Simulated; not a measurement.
# GaS: optical spectrum from first principles, part 2 of 3

What colour and refractive index does GaS have at this level of theory?

DFT, PBE, plane-wave PAW, default files, scalar-relativistic, independent-particle optical response without local fields.

So far. Step 2 (Ground state and bands): There is a gap, 1.58 eV on the path, so no carriers' term is needed. The cell is left with a pressure of 2.2 GPa and forces up to 0.24 eV/Å, as it stands unrelaxed at this level.

## (3) Spectrum

With the density converged, the vertical transitions are summed over the zone.

This step: DFT, PBE, plane-wave PAW, default files, scalar-relativistic, independent-particle optical response without local fields.

Input file input.yaml:

```yaml
crystal:
  lattice:
    - [3.585, 0.0, 0.0]
    - [-1.7925, 3.1047010726, 0.0]
    - [0.0, 0.0, 15.5]
  atoms:
    - { symbol: Ga, position: [0.6666666667, 0.3333333333, 0.83] }
    - { symbol: Ga, position: [0.3333333333, 0.6666666667, 0.33] }
    - { symbol: Ga, position: [0.6666666667, 0.3333333333, 0.67] }
    - { symbol: Ga, position: [0.3333333333, 0.6666666667, 0.17] }
    - { symbol: S, position: [0.6666666667, 0.3333333333, 0.4] }
    - { symbol: S, position: [0.3333333333, 0.6666666667, 0.9] }
    - { symbol: S, position: [0.6666666667, 0.3333333333, 0.1] }
    - { symbol: S, position: [0.3333333333, 0.6666666667, 0.6] }
kpoints:
  mp_grid: { grid: [7, 7, 2] }
scf:
  occupations: { method: fixed }
hamiltonian:
  xc: pbe
  pseudopotentials: { kind: paw }
output:
  optics:
    e_range: [0, 14]
    de: 0.05
    sigma: 0.1
    nscf_kmesh: { grid: [9, 9, 2] }
    bands: { spectra_wanted_up_to: 14 }
```

On the command line:

```sh
$ dft run input.yaml --threads 4 --pin off --max-ram 8192MiB --backend cpu --events-out ev --progress --plain --runs-dir out
```

Numbers of over 12 decimals in the logs are rounded to 6 here.

The log of the run:

```text
[...]
Crystal: 8 atoms, lattice volume = 172.520 Å³
Basis set: ecut = 420 eV, 3333 PW (Γ)
Bands: 46, of which v1, the nominal top of the filled ones, is band 38 counted from 1 (37 counted from 0)
Symmetry: 24 space group operations
[...]
k-points: 16 of 98
[...]
SCF iter   1: F=—  HF=-18745.464899 eV  |F-HF|=—  |Δ(HF+E_count)|=         —  Δρ=1.27e-3  dr2=2.46e-3  ethr=1.77e-3  ⟨swp⟩=4.6  Hψ=2422  notcnv=0  defer=85
[...]
SCF iter  10: F=-18745.465152 eV  HF=-18745.465152 eV  |F-HF|=0.00e0  |Δ(HF+E_count)|=  4.00e-11  Δρ=2.21e-8  dr2=1.02e-12  ethr=1.00e-12  ⟨swp⟩=9.7  Hψ=2574  notcnv=0
SCF 1 converged in 10 iterations: F = -18745.465152 eV  dr2 = 1.02e-12
[...]
NSCF: frozen V_eff on 24 k-points
[...]
output.optics: what the bands over the 94 summed would add to eps1, eps2 and the energy-loss function is held between a lower and an upper bound (7 Lanczos steps). eps1, eps2 and their loss function (loss_summed_bands) are given on every row as the summed bands alone make them. Along an axis, on a row where the two bounds hold the loss function to about 1 % of the greater of itself and 0.5 % of |1/eps|, its cell (loss_completed) is given, with the completed eps1 and eps2 that it is formed of (a cell that is left empty reads nan in the table and null in the record). The two bounds hold it so along every axis on all 281 rows up to 14.000 eV. [rest of the remark cut]
SCF converged after 10 iterations
Free energy (F): -18745.465152 eV
[...]
Internal energy: -18745.465152 eV  (E = F + TS)
E sigma→0 (E₀):  -18745.465152 eV
Fermi energy:    6.351040 eV
[...]
--- Band table (eV; the first three rows and the last of 16) ---
  k-point 0: bands = [... 34 lower, 4.9013, 4.9252, 4.9252, 6.3510, 7.9949, 8.6939, 9.1909, 9.3999, ... 4 higher]
  k-point 1: bands = [... 34 lower, 4.8951, 4.8951, 5.6248, 5.6248, 8.4354, 8.4354, 9.2773, 9.2773, ... 4 higher]
  k-point 2: bands = [... 34 lower, 4.5400, 4.6662, 5.2401, 6.2024, 8.9346, 9.3094, 9.6233, 9.8659, ... 4 higher]
  k-point 15: bands = [... 34 lower, 3.9554, 3.9554, 4.5828, 4.5828, 8.5293, 8.5293, 9.3874, 9.3874, ... 4 higher]
```

It took 2.6 min on 4 threads of Arm Neoverse V1, shared host; peak memory 1.7 GiB.

This step gave:

- electronic dielectric constant ε∞, mean over x, y and z (by symmetry where fewer were run): 7.558
- absorption onset, first axis (α over 10⁴ cm⁻¹, or the direct gap if that lies higher): 2.863 eV
- main peak of Im epsilon, first axis: 4.999 eV
- photocurrent from vertical transitions in a film 500 nm thick on a perfect mirror (two passes), AM1.5G, no front reflection, all carriers collected: 4.342 mA/cm²
- least direct gap on the mesh: 1.644 eV
- bands summed: 94
- spectra valid up to: 20.93 eV
- program's estimate of the k-sum error in Im epsilon: 0.06 %
- electrons in the f-sum: 35.33

The Im ε has structure finer than the step of the table below, so its rows give means over 0.25 eV, whole bins alone (the curve runs from 0 to 14 eV). Peaks (eV: height): E ∥ x or y 4.000: 9.46, 5.000: 24.8, 7.150: 10.9; E ∥ z 4.050: 15.9, 6.150: 8.82.

Im ε against photon energy; means over each step:

```
photon energy (eV)  E ∥ x or y   E ∥ z
              1.25           0       0
              1.50           0  0.0358
              1.75     0.00155   0.571
              2.00      0.0101    1.02
              2.25      0.0262    1.23
              2.50      0.0476    1.40
              2.75       0.110    1.61
              3.00       0.967    2.08
              3.25        2.64    5.16
              3.50        4.07    10.2
              3.75        5.97    12.6
              4.00        8.26    14.9
              4.25        4.94    11.5
              4.50        9.18    9.88
              4.75        16.6    8.50
              5.00        23.3    5.90
              5.25        20.3    5.66
              5.50        14.7    6.60
              5.75        10.9    7.43
              6.00        8.82    7.96
              6.25        8.07    8.14
              6.50        7.51    7.38
              6.75        7.62    8.28
              7.00        9.57    8.14
              7.25        10.1    6.99
              7.50        7.19    7.07
              7.75        5.26    6.89
              8.00        4.68    4.80
              8.25        4.22    3.15
              8.50        3.55    2.60
              8.75        2.89    2.62
              9.00        2.62    2.20
              9.25        2.56    2.18
              9.50        2.46    2.20
              9.75        2.23    2.72
             10.00        1.95    3.51
             10.25        1.76    3.11
             10.50        1.77    2.70
             10.75        1.71    2.45
             11.00        1.56    2.27
             11.25        1.43    2.11
             11.50        1.26    2.11
             11.75        1.14    1.86
             12.00       0.937    1.48
             12.25       0.833    1.42
             12.50       0.834    1.36
             12.75       0.797    1.16
             13.00       0.746    1.05
             13.25       0.670    1.11
             13.50       0.601    1.05
             13.75       0.521   0.882
```

Re ε against photon energy:

```
photon energy (eV)  E ∥ x or y   E ∥ z
               0.0        7.52    7.64
               0.5        7.58    7.73
               1.0        7.77    8.03
               1.5        8.13    8.77
               2.0        8.74    9.45
               2.5        9.81    10.2
               3.0        12.4    12.6
               3.5        13.4    14.1
               4.0        11.3    7.25
               4.5        17.6    2.25
               5.0        8.05   0.843
               5.5       -4.05    3.96
               6.0       -2.17    3.14
               6.5       -1.10    1.19
               7.0       0.235   -1.07
               7.5       -5.32   -1.02
               8.0       -3.74   -3.77
               8.5       -3.60   -2.00
               9.0       -2.60   -1.45
               9.5       -2.18  -0.372
              10.0       -2.05  -0.403
              10.5       -1.68   -1.29
              11.0       -1.67   -1.30
              11.5       -1.48   -1.21
              12.0       -1.30   -1.19
              12.5      -0.984   -1.04
              13.0      -0.884  -0.799
              13.5      -0.739  -0.835
              14.0      -0.538  -0.624
```

The loss function −Im 1/ε at q → 0 by energy loss; read off at these points:

```
energy loss (eV)  E ∥ x or y   E ∥ z
             1.0           0       0
             1.5           0  8.1e-5
             2.0      1.3e-4  0.0114
             2.5      4.9e-4  0.0132
             3.0     0.00608  0.0124
             3.5      0.0205  0.0335
             4.0      0.0435  0.0524
             4.5      0.0231  0.0960
             5.0      0.0365   0.172
             5.5      0.0638   0.112
             6.0       0.108   0.109
             6.5       0.130   0.134
             7.0       0.104   0.120
             7.5      0.0903   0.140
             8.0       0.130   0.129
             8.5       0.139   0.242
             9.0       0.192   0.319
             9.5       0.228   0.447
            10.0       0.244   0.271
            10.5       0.298   0.299
            11.0       0.299   0.333
            11.5       0.332   0.356
            12.0       0.363   0.411
            12.5       0.502   0.463
            13.0       0.559   0.605
            13.5       0.662   0.583
            14.0       0.919   0.797
```

The reflectivity at normal incidence has structure finer than the step of the table below, so its rows give means over 0.5 eV, whole bins alone (the curve runs from 0 to 14 eV). Peaks (eV: height): E ∥ x or y 3.95: 37.8, 5.40: 55.6, 7.55: 57.6, 9.80: 52.7, 12.00: 54.2; E ∥ z 4.05: 45.6, 8.25: 56.0, 11.90: 43.6, 13.90: 43.9.

The reflectivity at normal incidence by photon energy; means over each step:

```
photon energy (eV)  E ∥ x or y (%)  E ∥ z (%)
               0.5            21.8       22.2
               1.0            22.3       22.9
               1.5            23.1       24.7
               2.0            24.5       26.2
               2.5            26.7       27.7
               3.0            30.9       32.3
               3.5            34.0       39.7
               4.0            34.8       43.0
               4.5            40.6       38.7
               5.0            51.6       30.6
               5.5            54.1       29.0
               6.0            47.0       33.4
               6.5            40.6       34.6
               7.0            42.5       40.3
               7.5            56.2       42.0
               8.0            54.0       53.4
               8.5            55.5       47.0
               9.0            52.4       38.0
               9.5            49.6       25.6
              10.0            51.1       28.9
              10.5            47.2       36.0
              11.0            48.3       36.4
              11.5            50.4       37.1
              12.0            53.4       41.6
              12.5            49.1       40.0
              13.0            48.3       38.6
              13.5            49.4       38.5
```

Table of refractive index n and extinction k by photon energy:

```
photon energy (eV)  n, E ∥ x or y  k, E ∥ x or y  n, E ∥ z  k, E ∥ z
               0.0           2.74              0      2.76         0
               0.5           2.75              0      2.78         0
               1.0           2.79              0      2.83         0
               1.5           2.85              0      2.96   0.00106
               2.0           2.96        0.00165      3.08     0.168
               2.5           3.13        0.00756      3.20     0.218
               3.0           3.52          0.133      3.56     0.282
               3.5           3.70          0.539      3.97      1.28
               4.0           3.61           1.31      3.51      2.25
               4.5           4.33           1.05      2.49      1.99
               5.0           4.13           3.00      1.82      1.57
               5.5           2.35           3.09      2.40      1.35
               6.0           1.84           2.36      2.41      1.64
               6.5           1.80           2.09      2.07      1.76
               7.0           2.22           2.17      1.89      2.16
               7.5           1.33           2.66      1.74      2.01
               8.0           1.06           2.21      1.08      2.22
               8.5          0.852           2.08     0.793      1.62
               9.0          0.734           1.77     0.759      1.42
               9.5          0.739           1.65     0.958      1.14
              10.0          0.629           1.56      1.28      1.43
              10.5          0.623           1.44     0.934      1.47
              11.0          0.554           1.41     0.804      1.40
              11.5          0.479           1.31     0.781      1.35
              12.0          0.386           1.20     0.591      1.24
              12.5          0.394           1.07     0.585      1.18
              13.0          0.373           1.01     0.505      1.03
              13.5          0.326          0.919     0.504      1.04
              14.0          0.292          0.789     0.391     0.881
```

Optical constants at common wavelengths, from n + ik = √ε:

```
wavelength (nm)  n xy   k xy  R (%) xy     1/α xy   n z    k z  R (%) z      1/α z
           1550  2.77  0.000      22.1  over 1 mm  2.81  0.000     22.5  over 1 mm
           1064  2.81  0.000      22.5  over 1 mm  2.86  0.000     23.3  over 1 mm
            800  2.86  0.000      23.2  over 1 mm  2.99  0.005     24.9      12 µm
            532  3.06  0.005      25.8     8.0 µm  3.14  0.204     26.9     208 nm
            450  3.28  0.012      28.4     2.9 µm  3.33  0.241     29.1     149 nm
            365  3.66  0.482      33.3      60 nm  4.03  1.086     39.1      27 nm
            248  4.13  2.995      53.2     6.6 nm  1.82  1.570     30.1      13 nm
```

Rows near the edge hang on the gap, which this functional as a rule makes too small, and phonon-assisted absorption is left out.

A film 1 µm thick would pass 36 % of daylight and look yellow in transmission (x = 0.355, y = 0.382). A larger true gap would move the edge to shorter wavelengths and change the colour.

At 1064 nm the birefringence n(z) − n(x) is +0.058: the crystal is uniaxial positive at this level.

The f-sum over the summed bands holds 35.3 of the cell's 76 electrons outside the frozen cores, 48 of which lie in bands more than 12 eV below the Fermi level, whose transitions come at higher energies. Up to 14 eV the strength has a mean oscillator energy of 6.1 eV, close to the main peak.

(Continued in part 3 of 3.)

[Logs are printed without paths, hosts, clocks, repeated set-up lines and the standing remarks that a program may print on its own settings, such as how far it seeks lower states.]

[Hosts, paths, dates, database ids (printed as entryN), source tags and the programs' standing remarks are cut or masked in the printed files.]
